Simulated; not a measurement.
# Na_i (void) in C (Fd-3m), charge 0

How does the lattice of C (Fd-3m) respond to Na_i (void) at charge 0, and which states lie at the filling edge? The model is a cell of 128 host atoms with 1 Na put in.

Main program and level: unnamed code; plane-wave PAW DFT, PBEsol; relaxation and single points of a defect supercell.

## 1. Set-up

The cell holds 129 atoms: 128 C and 1 Na. Its edges and angles: a = 10.052 Å, b = 10.052 Å, c = 10.052 Å, α = 60.0°, β = 60.0°, γ = 60.0°. It derives from C (space group Fd-3m). Nearest the centre at fractional (0.188, 0.688, 0.688): Na129 at 0.00 Å, C61 at 1.54 Å, C55 at 1.54 Å, C31 at 1.54 Å, C63 at 1.54 Å, C54 at 1.78 Å, C56 at 1.78 Å, C62 at 1.78 Å.

The host's dielectric constants go in as inputs: 5.87 for the electrons alone, 5.87 with the ions, from a response run on this crystal (DFPT, PBEsol) at that run's own cell.

The cell's shortest repeat is 10.1 Å.

The run is spin-polarised, with the moment locked to 1 μB.

## 2. Relaxing the atoms, PBEsol

Random displacements of about 0.05 Å break the site symmetry at the start, so that the relaxation can reach a distorted minimum if there is one. Forces are taken at one point at (¼, ¼, ¼). The electron count is odd, so at least one spin is unpaired; this run locks the moment at 1 μB.

q0_M1.relax/input.yaml reads:

```yaml
crystal:
  lattice:
    - [0.0, 1.77688093, 1.77688093]
    - [1.77688093, 0.0, 1.77688093]
    - [1.77688093, 1.77688093, 0.0]
  atoms:
    - { symbol: C, position: [0.0, 0.0, 0.0] }
    - { symbol: C, position: [0.25, 0.25, 0.25] }
  supercell: [4, 4, 4]
  defects:
    - { interstitial: { symbol: Na, position: [0.1875, 0.6875, 0.6875] } }
basis:
  ecutwfc: 420
  xc_grid: 2
hamiltonian:
  xc: pbesol
  pseudopotentials: { kind: paw, paw: { folder: soft_1 }, xc_functional: pbe }
kpoints:
  mp_grid: { grid: [1, 1, 1], shift: [0.25, 0.25, 0.25] }
magnetization:
  spin_polarized: true
  initial_magnetization: 1
  spin_locking: { lock_magnetization: hard }
scf:
  occupations: { method: fixed }
  max_iter: 80
output:
  forces: true
  charged_corrections: { epsilon: 5.87, static_epsilon: 5.87 }
relax:
  f_tol: 0.02
  max_steps: 80
  random_displacement: { amplitude: 0.05, seed: 1311 }
checkpoint:
  write: "../q0_M1.relax.run"
  compress: false
  write_wavefunctions: true
  write_every: 100000
```

Started as:

```console
$ dft run input.yaml --threads 4 --pin off --max-ram 7536MiB --backend cpu --events-out ev --progress --plain --runs-dir out
```

Numbers of over 12 decimals in the logs are rounded to 6 here.

Output:

```text
[... repeated set-up lines and file paths are left out, and long positions are rounded to six places ...]
Engine: dft, aarch64-unknown-linux-gnu
Pseudopotentials: kind: paw
Pseudopotential: C, paw, valence charge 4, recommended cutoff 420 eV (normal), soft_1/C.paw
Pseudopotential: Na, paw, valence charge 9, recommended cutoff 420 eV (normal), soft_1/Na.paw
Functional definition: PBEsol
  exchange = pbesol_x
  correlation = pbesol_c
Crystal: 129 atoms, lattice volume = 718.100 Å³
Basis set: ecut = 420 eV, 14163 PW (Γ), exchange–correlation on 144×144×144 points (8 copies of the dense FFT grid, shifted against one another)
Bands: 390, of which v1, the nominal top of the filled ones, is band 261 counted from 1 (260 counted from 0)
Symmetry: 1 space group operations
k-points: 1
Non-local potential: C, projectors of the file, l = 0: 2, l = 1: 2, l = 2: 1
Non-local potential: Na, projectors of the file, l = 0: 3, l = 1: 2, l = 2: 1
PAW form: soft (Blöchl's): semilocal exchange-correlation on the pseudo side does not see the compensation charge
PAW frozen core: C, regenerated for the run's functional, and the local potential with it (the file was generated under x = pbe(κ = 0.804, μ = 0.219515), c = pbe(β = 0.066725))
PAW frozen core: Na, regenerated for the run's functional, and the local potential with it (the file was generated under x = pbe(κ = 0.804, μ = 0.219515), c = pbe(β = 0.066725))
PAW one-centre angular grid: C, 110 points (default); XC on 64 Gauss nodes
PAW one-centre angular grid: Na, 110 points (default); XC on 64 Gauss nodes
Initial density: superposition of atomic densities (chi_scale 0.1, normalization cell, long waves kept (reshape's long-wave potential 0.25 eV rms))
Starting moments: Σ|m| = 1 μB on 129 of 129 sites
Initial wavefunctions: pseudopotential atomic-orbital guess
Functional: x = pbesol(κ = 0.804, μ = 0.123457), c = pbesol(β = 0.046)
SCF iter   1: F=—  HF=-33058.218025 eV  |F-HF|=—  |Δ(HF+E_count)|=         —  Δρ=7.22e-2 (↑7.22e-2 ↓7.21e-2)  dr2=1.23e2  dr2_m=5.12e-2  M=1.000 μB ∫|m|=1.002 μB  β_m=0.30  ethr=3.10e-3  ⟨swp⟩=5.0  Hψ=2630  notcnv=0  defer=254
preconditioner: auto → Resta (q_TF=auto, 2.586 Å⁻¹)  ε∞=4.3  [insulator: Δε(μ)=0.111 eV  Ē_g=17.191 eV  n_scr=180 (ndim 8)  ℏωp=31.4 eV  f_vac=0.000  ε∞_Penn≈4.3]
spin=Collinear: Resta preconditioning applied to the charge; magnetization (m = ρ↑ − ρ↓) channel mixes plain (no charge-response kernel on spin).
SCF iter   2: F=—  HF=-33036.234103 eV  |F-HF|=—  |Δ(HF+E_count)|=    2.20e1  Δρ=5.19e-2 (↑5.17e-2 ↓5.19e-2)  dr2=6.12e1  dr2_m=1.43e-2  M=1.000 μB ∫|m|=1.006 μB  β_m=0.65  ethr=3.10e-3  ⟨swp⟩=3.0  Hψ=1331  notcnv=0  defer=254
SCF iter   3: F=—  HF=-33013.617060 eV  |F-HF|=—  |Δ(HF+E_count)|=    2.26e1  Δρ=5.94e-3 (↑5.94e-3 ↓5.19e-3)  dr2=6.82e-1  dr2_m=1.25e-2  M=1.000 μB ∫|m|=1.061 μB  β_m=0.70  ethr=3.10e-3  ⟨swp⟩=3.0  Hψ=1608  notcnv=0  defer=252
SCF iter   4: F=—  HF=-33013.622046 eV  |F-HF|=—  |Δ(HF+E_count)|=   4.99e-3  Δρ=1.84e-3 (↑1.83e-3 ↓1.84e-3)  dr2=4.63e-2  dr2_m=5.50e-4  M=1.000 μB ∫|m|=1.040 μB  β_m=0.76  ethr=1.31e-4  ⟨swp⟩=3.0  Hψ=978  notcnv=0  defer=255
SCF iter   5: F=—  HF=-33013.653049 eV  |F-HF|=—  |Δ(HF+E_count)|=   3.10e-2  Δρ=5.28e-4 (↑5.28e-4 ↓5.19e-4)  dr2=3.28e-3  dr2_m=3.41e-5  M=1.000 μB ∫|m|=1.039 μB  β_m=0.85  ethr=8.89e-6  ⟨swp⟩=2.5  Hψ=1013  notcnv=0  defer=255
SCF iter   6: F=—  HF=-33013.655876 eV  |F-HF|=—  |Δ(HF+E_count)|=   2.83e-3  Δρ=8.58e-5 (↑8.58e-5 ↓8.02e-5)  dr2=1.39e-4  dr2_m=8.40e-7  M=1.000 μB ∫|m|=1.039 μB  β_m=0.83  ethr=6.30e-7  ⟨swp⟩=2.0  Hψ=1297  notcnv=0  defer=255
SCF iter   7: F=—  HF=-33013.655914 eV  |F-HF|=—  |Δ(HF+E_count)|=   3.82e-5  Δρ=2.27e-5 (↑2.27e-5 ↓2.08e-5)  dr2=7.34e-6  dr2_m=1.14e-7  M=1.000 μB ∫|m|=1.039 μB  β_m=0.85  ethr=1.92e-9  ⟨swp⟩=2.0  Hψ=2368  notcnv=0
SCF iter   8: F=-33013.655918 eV  HF=-33013.655918 eV  |F-HF|=8.21e-8  |Δ(HF+E_count)|=   4.14e-6  Δρ=4.79e-6 (↑4.79e-6 ↓4.59e-6)  dr2=4.28e-7  dr2_m=6.72e-9  M=1.000 μB ∫|m|=1.039 μB  ethr=1.41e-9  ⟨swp⟩=3.0  Hψ=1567  notcnv=0
SCF 1 converged in 8 iterations: F = -33013.655918 eV  dr2 = 4.28e-7
  greatest PAW one-centre occupation: 1.091 electrons in one spin orbital (limit 2), on the Na atom at site 128 (counted from 0), in its partial waves of l = 1
relax step   1: F+E_penalty+E_count = -33013.65591775 eV  Δ(F+E_penalty+E_count) = +0.000e0 eV  max|allowed force component| = 1.079e1 eV/Å  Δτ_max = 0.0000 Å  (8 SCF iters, dr2 threshold 1.00e-5 eV, accepted)
[... the SCF cycles and remarks between the steps are left out from here to the last step ...]
relax step   2: F+E_penalty+E_count = -33022.53633892 eV  Δ(F+E_penalty+E_count) = -8.880e0 eV  max|allowed force component| = 6.386e0 eV/Å  Δτ_max = 0.0840 Å  (6 SCF iters, dr2 threshold 1.00e-4 eV, accepted)
relax step   3: F+E_penalty+E_count = -33026.03035464 eV  Δ(F+E_penalty+E_count) = -3.494e0 eV  max|allowed force component| = 1.597e0 eV/Å  Δτ_max = 0.2000 Å  (7 SCF iters, dr2 threshold 1.00e-4 eV, accepted)
relax step   4: F+E_penalty+E_count = -33026.59086043 eV  Δ(F+E_penalty+E_count) = -5.605e-1 eV  max|allowed force component| = 9.303e-1 eV/Å  Δτ_max = 0.1641 Å  (6 SCF iters, dr2 threshold 1.00e-4 eV, accepted)
relax step   5: F+E_penalty+E_count = -33026.49562679 eV  Δ(F+E_penalty+E_count) = +9.523e-2 eV  max|allowed force component| = 1.204e0 eV/Å  Δτ_max = 0.1855 Å  (6 SCF iters, dr2 threshold 5.41e-5 eV, rejected (line search))
relax step   6: F+E_penalty+E_count = -33026.74283800 eV  Δ(F+E_penalty+E_count) = -1.520e-1 eV  max|allowed force component| = 2.917e-1 eV/Å  Δτ_max = 0.0534 Å  (8 SCF iters, accepted)
relax step   7: F+E_penalty+E_count = -33026.74900730 eV  Δ(F+E_penalty+E_count) = -6.169e-3 eV  max|allowed force component| = 2.102e-1 eV/Å  Δτ_max = 0.0300 Å  (5 SCF iters, dr2 threshold 8.36e-6 eV, accepted)
relax step   8: F+E_penalty+E_count = -33026.75681735 eV  Δ(F+E_penalty+E_count) = -7.810e-3 eV  max|allowed force component| = 1.051e-1 eV/Å  Δτ_max = 0.0235 Å  (5 SCF iters, dr2 threshold 4.34e-6 eV, accepted)
relax step   9: F+E_penalty+E_count = -33026.75753334 eV  Δ(F+E_penalty+E_count) = -7.160e-4 eV  max|allowed force component| = 5.562e-2 eV/Å  Δτ_max = 0.0074 Å  (5 SCF iters, dr2 threshold 2.77e-6 eV, accepted)
relax step  10: F+E_penalty+E_count = -33026.75798047 eV  Δ(F+E_penalty+E_count) = -4.471e-4 eV  max|allowed force component| = 2.202e-2 eV/Å  Δτ_max = 0.0025 Å  (4 SCF iters, dr2 threshold 7.74e-7 eV, accepted)
SCF iter   1: F=—  HF=-33026.758719 eV  |F-HF|=—  |Δ(HF+E_count)|=         —  Δρ=3.04e-5 (↑3.04e-5 ↓2.95e-5)  dr2=1.58e-5  dr2_m=1.50e-7  M=1.000 μB ∫|m|=1.103 μB  β_m=0.30  ethr=4.45e-8  ⟨swp⟩=4.0  Hψ=1467  notcnv=0  defer=254
SCF iter   2: F=—  HF=-33026.758001 eV  |F-HF|=—  |Δ(HF+E_count)|=   7.18e-4  Δρ=2.08e-5 (↑2.08e-5 ↓2.01e-5)  dr2=6.46e-6  dr2_m=8.16e-8  M=1.000 μB ∫|m|=1.103 μB  β_m=0.58  ethr=3.04e-9  ⟨swp⟩=1.5  Hψ=797  notcnv=0  defer=242
SCF iter   3: F=—  HF=-33026.757999 eV  |F-HF|=—  |Δ(HF+E_count)|=   1.82e-6  Δρ=3.31e-6 (↑3.31e-6 ↓3.29e-6)  dr2=1.84e-7  dr2_m=3.70e-9  M=1.000 μB ∫|m|=1.103 μB  β_m=0.65  ethr=1.24e-9  ⟨swp⟩=2.0  Hψ=1057  notcnv=0  defer=242
SCF iter   4: F=-33026.757999 eV  HF=-33026.757999 eV  |F-HF|=5.47e-9  |Δ(HF+E_count)|=   4.15e-8  Δρ=6.96e-7 (↑6.72e-7 ↓6.96e-7)  dr2=1.24e-8  dr2_m=1.74e-10  M=1.000 μB ∫|m|=1.103 μB  ethr=1.92e-11  ⟨swp⟩=3.5  Hψ=1831  notcnv=0
SCF 11 converged in 4 iterations: F = -33026.757999 eV  dr2 = 1.24e-8
relax step  11: F+E_penalty+E_count = -33026.75799889 eV  Δ(F+E_penalty+E_count) = -1.842e-5 eV  max|allowed force component| = 1.457e-2 eV/Å  Δτ_max = 0.0008 Å  (4 SCF iters, accepted)
NSCF: frozen V_eff on 1 k-points
the band table was solved once a step of the walk had ended and its energy, with any forces and stress, was formed, with the checks that follow a solve (3556 applications of the Hamiltonian). They found nothing against the state; [...]
SCF converged after 4 iterations
Magnetization: 1.0000 μB (261.0000 up, 260.0000 down)
Absolute magnetization: 1.1040 μB (∫|ρ↑−ρ↓|, with the PAW one-centre terms)
Spin contamination: 0.0020 ħ² per cell (⟨S²⟩ above its minimum at these occupations)
Per-site moments (μB) at R_I (Å): [(0.000925688, 0.632734), (8.469455572924366e-5, 0.632596), (0.000261387, 0.633069), [... 126 left out ...]
Free energy (F): -33026.757999 eV
Harris-Foulkes:  -33026.757999 eV  (|F-HF|=5.47e-9)
Internal energy: -33026.757999 eV  (E = F + TS)
E sigma→0 (E₀):  -33026.757999 eV
Fermi energy:    16.480366 (↑ 16.480366, ↓ 14.254233) eV
--- Per-component energies (eV) ---
  E_band       = 2243.034149
  E_kinetic    = 11705.165147
  E_local      = -8398.619263  (includes V_loc(G=0)·N_el)
  E_nonlocal   = 3235.317978
  E_hartree    = 2198.135734
  E_xc         = -6126.543735
  E_vxc        = -7593.442387  (∫ρ·V_xc dr)
  E_paw        = -12587.126560  (= ΣΔE_a)
  E_vpaw       = -1101.661777  (= ΣTr[D̂ρ^β])
  E_aug_tail   = 0.002620  (compensation charges beyond the density's cutoff)
  E_ewald      = -23055.845474
  E_core_change = 2.755556  (= ΣΔE_core)
  E_smearing   = -0.000000  (= −TS)
  E_closure    = 0.000000  (closes the sum)
  Σ components = -33026.757999   (vs F -33026.757999, Δ=0.00e0)
--- Forces (eV/Å), atoms counted from 1 ---
  atom   1  C     -0.00010466     0.00017105    -0.00063513
  atom   2  C     -0.00045283    -0.00066427     0.00076084
  [... 27 atoms left out ...]
  atom  30  C      0.00049964    -0.00066108     0.00124073
  atom  31  C      0.00114217     0.00232240    -0.00020426
  atom  32  C     -0.00065038    -0.00025694     0.00109085
  [... 21 atoms left out ...]
  atom  54  C      0.00164355     0.00081875     0.00099221
  atom  55  C     -0.00879699     0.01457077    -0.00898082
  atom  56  C     -0.00135374    -0.00364054    -0.00179826
  [... 4 atoms left out ...]
  atom  61  C     -0.00040531    -0.00075457     0.00171339
  atom  62  C      0.00113847     0.00083673    -0.00081874
  atom  63  C      0.00214193     0.00007705    -0.00137343
  [... 65 atoms left out ...]
  atom 129  Na     0.00021461    -0.00598509     0.00428753
  max |Σ_I F_I| component: 4.25e-5 eV/Å
--- Band table (eV) ---
  k-point 0 ↑: bands = ["-37.7122", "-10.8056", "-10.4927", "-10.3648", [... 382 left out ...] "24.5827", "24.6124", "24.6185", "24.6536"]
  k-point 0 ↓: bands = ["-37.7016", "-10.7731", "-10.4866", "-10.3311", [... 382 left out ...] "24.5956", "24.6235", "24.6280", "24.6593"]
--- Relaxed structure (11 steps of the walk, 10 accepted, 0 SCFs on fresh bases) ---
  F+E_penalty+E_count = -33026.75799889 eV   max|allowed force component| = 1.457e-2 eV/Å
  atoms:
    - { symbol: C, position: [-0.000580, 0.001379, 0.000181] }
    - { symbol: C, position: [0.062229, 0.062776, 0.062872] }
    [... 27 atoms left out ...]
    - { symbol: C, position: [0.057334, 0.817882, 0.557407] }
    - { symbol: C, position: [-0.016179, 0.756583, 0.754065] }
    - { symbol: C, position: [0.055814, 0.828316, 0.816408] }
    [... 21 atoms left out ...]
    - { symbol: C, position: [0.319747, 0.553368, 0.555873] }
    - { symbol: C, position: [0.260153, 0.470625, 0.760208] }
    - { symbol: C, position: [0.328108, 0.524382, 0.828163] }
    [... 4 atoms left out ...]
    - { symbol: C, position: [0.254005, 0.756566, 0.483913] }
    - { symbol: C, position: [0.316343, 0.828306, 0.555880] }
    - { symbol: C, position: [0.244272, 0.792029, 0.744319] }
    [... 65 atoms left out ...]
    - { symbol: Na, position: [0.198188, 0.679546, 0.698295] }
```

Wall time 5.6 min (4 threads of Arm Neoverse V1, shared host); peak memory 3.3 GiB.

Step by step:

```tsv
step	energy less that of the first step (eV)	largest force component (eV/Å)
1	0.0000	10.7916
2	-8.8804	6.3863
3	-12.3744	1.5971
4	-12.9349	0.9303
5	-12.8397	1.2035
6	-13.0869	0.2917
7	-13.0931	0.2102
8	-13.1009	0.1051
9	-13.1016	0.0556
10	-13.1021	0.0220
11	-13.1021	0.0146
```

Relaxation step 5 was tried and not accepted.

The atoms that moved most (Å, from the sites as typed, ahead of the random displacement, the mean shift of all atoms taken out):

```tsv
atom	dx	dy	dz	length
C63	0.257	-0.081	0.257	0.372
C56	-0.161	0.222	-0.161	0.319
C55	-0.138	0.145	-0.138	0.243
Na129	0.018	0.153	0.018	0.155
C32	0.138	-0.020	0.064	0.154
C62	0.064	-0.020	0.138	0.154
C31	0.074	-0.086	-0.069	0.133
C61	-0.069	-0.086	0.074	0.133
```

The largest force component ends at 0.0146 eV/Å, within the tolerance of 0.02 eV/Å. The energy fell by 13.10 eV, counted from the randomly displaced start.

Neighbours of Na129 at the end:

```tsv
atom	distance (Å)
C55	1.720
C63	1.723
C31	1.765
C61	1.765
C56	1.864
C32	1.905
C62	1.905
C24	1.915
C54	1.915
```

Among the bonds that opened: C56–C63 1.54 to 2.20 Å.

(Continued in part 2 of 2.)

[Logs are printed without paths, hosts, clocks, repeated set-up lines and the standing remarks that a program may print on its own settings, such as how far it seeks lower states.]

[Hosts, paths, dates, database ids (printed as entryN), source tags and the programs' standing remarks are cut or masked in the printed files.]

[A defect's name tells the site on which it was built; relaxed atoms can leave that site.]

[For some hosts the program warned that the k-mesh of the response run may be too coarse for force constants and the static dielectric constant; such warnings are not shown here.]
